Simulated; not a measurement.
# One crystal, many levels of theory: V2O5 (layers cut from the bulk crystal), part 2 of 2

Aim: the gap of V2O5 (layers cut from the bulk crystal) at several levels of theory on one structure, with the time that each takes.

Density functionals, hybrids and G0W0, plane waves, PAW. Known limits of the many-body steps: finite bands, screening cutoff and k mesh; no spin-orbit coupling in G0W0; no spin polarisation; screening cutoff under 40 eV in some runs.

So far. Step 3 (PBEsol+SOC on the 4×4×1 mesh): Over mesh and listed points the gap is 2.292 eV, from k = (0.500, 0.500, 0.000) to k = (0.500, 0.400, 0.000). The least direct gap found is 2.302 eV, at k = (0.500, 0.450, 0.000). On the 4×4×1 mesh alone the same run gives 2.310 eV, so that mesh misses an edge of PBEsol+SOC: 2.310 − 2.292 = +0.018 eV.

## 5. G0W0@PBEsol, 4×4×1 mesh, 1494 empty bands, screening to 65 eV, PAW set soft_1 files

G0W0 replaces the xc potential by a self-energy built once from the orbitals of the start. Levels are corrected in the window of bands that the input names, at points of the mesh.

This step: G0W0 on PBEsol, plane waves, PAW; PAW set soft_1.

File input.yaml:

```yaml
crystal:
  lattice:
    - [6.2321272406, 0.0138519239, 0.0]
    - [1.6050157544, 6.2422893518, 0.0]
    - [0.0, 0.0, 32.3]
  atoms:
    - { symbol: O, position: [0.6548563055, 0.8853358069, 0.4299229422] }
    - { symbol: O, position: [0.9652492083, 0.307019585, 0.4410496874] }
    - { symbol: O, position: [0.0088111111, 0.8787485282, 0.4777852016] }
    - { symbol: V, position: [0.7191148331, 0.8830084327, 0.4767225207] }
    - { symbol: V, position: [0.8686038878, 0.3376915269, 0.486295923] }
    - { symbol: O, position: [0.659620787, 0.1868788248, 0.4930962243] }
    - { symbol: O, position: [0.7583868568, 0.6100831308, 0.4948866658] }
    - { symbol: O, position: [0.3379892575, 0.5249390607, 0.5051133342] }
    - { symbol: O, position: [0.4367553273, 0.9481433666, 0.5069037757] }
    - { symbol: V, position: [0.2277722265, 0.7973306645, 0.513704077] }
    - { symbol: V, position: [0.3772612812, 0.2520137588, 0.5232774793] }
    - { symbol: O, position: [0.0875650032, 0.2562736632, 0.5222147984] }
    - { symbol: O, position: [0.131126906, 0.8280026064, 0.5589503126] }
    - { symbol: O, position: [0.4415198088, 0.2496863845, 0.5700770578] }
  periodic: [true, true, false]
kpoints:
  mp_grid: { grid: [4, 4, 1] }
hamiltonian:
  xc: pbesol
  pseudopotentials: { kind: paw, paw: { folder: soft_1 }, xc_functional: pbe }
scf:
  occupations: { method: fixed }
  convergence: { dr2_threshold: 1.0e-10 }
gw:
  n_empty_bands: 1494
  ecut_chi: 65.0
  qp_bands: [v4, c4]
  qp_kpoints: band_edges
  screening: { model: contour_deformation }
```

Started as:

```
dft run input.yaml --threads 2 --pin off --max-ram 73728MiB --backend cuda --events-out ev --progress --plain --runs-dir out --devices 1 --max-vram 13GiB
```

Numbers of over 12 decimals in the logs are rounded to 6 here.

The log of the run:

```text
GPUs: using 1 of 1 available (devices: 1).
[...]
GPU FFT provider: cuFFT
GPU libraries: cuBLAS 13.8.2, cuFFT 12.4.0, cuSOLVER 12.3.4
Crystal: 14 atoms, lattice volume = 1255.840 Å³
Basis set: ecut = 420 eV, 24541 PW (Γ)
Bands: 70, of which v1, the nominal top of the filled ones, is band 56 counted from 1 (55 counted from 0)
Symmetry: 2 space group operations
[...]
k-points: 10 of 16
[...]
9    56     -8.8783   -25.3679     3.9170   -20.9099  0.7079    -9.4276    -9.4192  root
     9    57     -6.5679   -15.6406    -6.2219   -23.8783  0.7102    -4.3389    -4.5520  root ?
     9    58     -6.5629   -15.8948    -5.9405   -23.8514  0.7135    -4.3398    -4.5469  root ?
     9    59     -5.4484   -16.6448    -5.5604   -24.2727  0.7080    -3.1619    -3.3810  root ?
     9    60     -5.2595   -16.3698    -5.4601   -23.8541  0.7013    -3.0157    -3.2354  root ?
[key lines of the parts left out:]
SCF converged after 21 iterations
Free energy (F): -17155.859067 eV
Fermi energy:    -8.878287 eV
```

Run time: 2.7 min. Hardware: 1 × NVIDIA H100 80GB HBM3 (shared by 6 runs) with 2 threads of AMD EPYC 7R13 (Zen 3), shared host; peak memory 12 GiB.

Numbers from this step:

| Property | Result |
| --- | --- |
| bands summed | 1550 |
| plane waves in the screening matrix | 1481 |
| G0W0 gap over the corrected points | 4.867 eV |
| k of the valence top | -0.5, -0.5, 0 |
| k of the conduction bottom | -0.5, -0.5, 0 |
| starting gap on the mesh | 2.310 eV |
| Z at the valence top | 0.7079 |
| Z at the conduction bottom | 0.7102 |
| least direct G0W0 gap over the corrected points | 4.867 eV |

Over all 10 irreducible mesh points the G0W0 gap is 4.867 eV, direct, at k = (-0.500, -0.500, 0.000). The PBEsol gap of this run on the mesh is 2.310 eV. The two states that bound the G0W0 gap lie that far apart at the start, so the correction of the gap is 4.867 − 2.310 = +2.557 eV. The program's warnings for this run: metallic iterate. The program marks 40 of the 80 corrected levels as in doubt (energies apart), among them the conduction bottom.

## 6. The ladder

Each gap is the least one over the points named; times are wall times on shared hosts, not benchmarks. A G0W0 time includes the run's own self-consistent start. Runs with listed points see these and the mesh alone, so an edge that moves elsewhere is missed. Rows marked * are further runs, not shown as steps, whose inputs differ from the G0W0 step on the same start in the columns given; solver thresholds can differ too. Rows marked ? have an edge level that the program doubts. Symmetry makes (0.500, 0.500, 0.000) and (-0.500, -0.500, 0.000) one point.

```
        level   mesh       files, cutoff  bands summed, screening                          points  gap (eV)              valence top        conduction bottom  least direct gap (eV)     time
       PBEsol  4×4×1  soft_1 PAW, 420 eV                        -                   mesh and path     2.293    (0.500, 0.500, 0.000)    (0.500, 0.400, 0.000)                  2.302     16 s
   PBEsol+SOC  4×4×1  soft_1 PAW, 420 eV                        -          mesh and listed points     2.292    (0.500, 0.500, 0.000)    (0.500, 0.400, 0.000)                  2.302     15 s
        HSE06  4×4×1  soft_1 PAW, 420 eV                        -          mesh and listed points     3.795    (0.500, 0.500, 0.000)    (0.500, 0.400, 0.000)                  3.798  2.8 min
G0W0@PBEsol*?  4×4×1  soft_1 PAW, 420 eV               671, 36 eV  all 10 irreducible mesh points     5.245  (-0.500, -0.500, 0.000)  (-0.500, -0.500, 0.000)                  5.245     77 s
 G0W0@PBEsol?  4×4×1  soft_1 PAW, 420 eV              1550, 65 eV  all 10 irreducible mesh points     4.867  (-0.500, -0.500, 0.000)  (-0.500, -0.500, 0.000)                  4.867  2.7 min
```

## 7. Outcome

| Item | Value |
| --- | --- |
| PBEsol, over mesh and path | 2.293 eV |
| PBEsol+SOC, over mesh and listed points | 2.292 eV |
| HSE06, over mesh and listed points | 3.795 eV |
| G0W0@PBEsol (1550 bands, 4×4×1), over all 10 irreducible mesh points | 4.867 eV |
| known limits | finite bands, screening cutoff and k mesh; no spin-orbit coupling in G0W0; no spin polarisation; screening cutoff under 40 eV in some runs |

In words: The rows run from 2.292 eV (PBEsol+SOC) to 5.245 eV (G0W0@PBEsol (671 bands, 4×4×1)). They differ in bands and screening cutoff of G0W0 and the points over which the gap was sought as well as in level, so only pairs that share these are like for like. PBEsol+SOC against PBEsol: 2.292 − 2.293 = −0.001 eV, with the same mesh, set of files (read in its fully relativistic form for the spin-orbit run) and cutoff, and both edges at the same k points. The spin-orbit run sees mesh and listed points alone, so its gap is an upper bound: the coupling can move an edge off these points, and the change over the zone, its sign included where it is small, is not known. HSE06 against PBEsol: 3.795 − 2.293 = +1.502 eV, with the same mesh, files and cutoff, and both edges at the same k points. G0W0@PBEsol (1550 bands, 4×4×1) moves the gap of its own start on the mesh by 4.867 − 2.310 = +2.557 eV, between the same two levels. Over mesh and path, PBEsol puts the conduction bottom at k = (0.500, 0.400, 0.000), where no G0W0 correction was computed. The G0W0 gap over the whole zone is therefore not known from this run; at its settings it can only be equal to or under the 4.867 eV found, and no correction is carried over from another point. For the start itself the gap is 2.293 eV over mesh and path and 2.310 eV on the mesh of the G0W0 run. What spin-orbit coupling does to the G0W0 levels was not computed, so no sum with the G0W0 gap is formed. For G0W0@PBEsol: from 671 bands and 36 eV to 1550 bands and 65 eV the gap moves by 4.867 − 5.245 = −0.378 eV; bands and screening cutoff rise together, so their parts are not told apart. The states that bound the gap change along the series, so no limit is drawn and it is not known. For G0W0@PBEsol (1550 bands, 4×4×1): the program's warnings for this run: metallic iterate. The program marks 40 of the 80 corrected levels as in doubt (energies apart), among them the conduction bottom. For the further run with 671 bands on the 4×4×1 mesh, the program warns: metallic iterate. The G0W0 runs are scalar-relativistic. The runs have no spin polarisation, and the cell holds V; whether a magnetic state lies lower is not shown here. Where d states form a band edge, one-shot GW is known to depend on its start; the orbital character of the edges was not analysed here. No pair of G0W0 runs that differ in the mesh alone is shown (4×4×1 is a supercell whose nearest images lie 25 Å apart), so the error from the mesh is not known here. G0W0 is shown with one set of atomic data (soft_1 PAW), so the error from the files is not known here. A screening cutoff under 40 eV is crude: G0W0@PBEsol with 671 bands at 36 eV.

[Paths, hosts, dates, memory and timing lines, banners, echoed tables and standing remarks are left out of the program output.]

[Logs are printed without paths, hosts, clocks, repeated set-up lines and the standing remarks that a program may print on its own settings, such as how far it seeks lower states.]

[Runs of the session that timed out or met a known fault of the program may be left out.]

[Cells called generated may have been cut or substituted from an entry of the Crystallography Open Database or the Materials Project.]

[Hosts, paths, dates, database ids (printed as entryN), source tags and the programs' standing remarks are cut or masked in the printed files.]
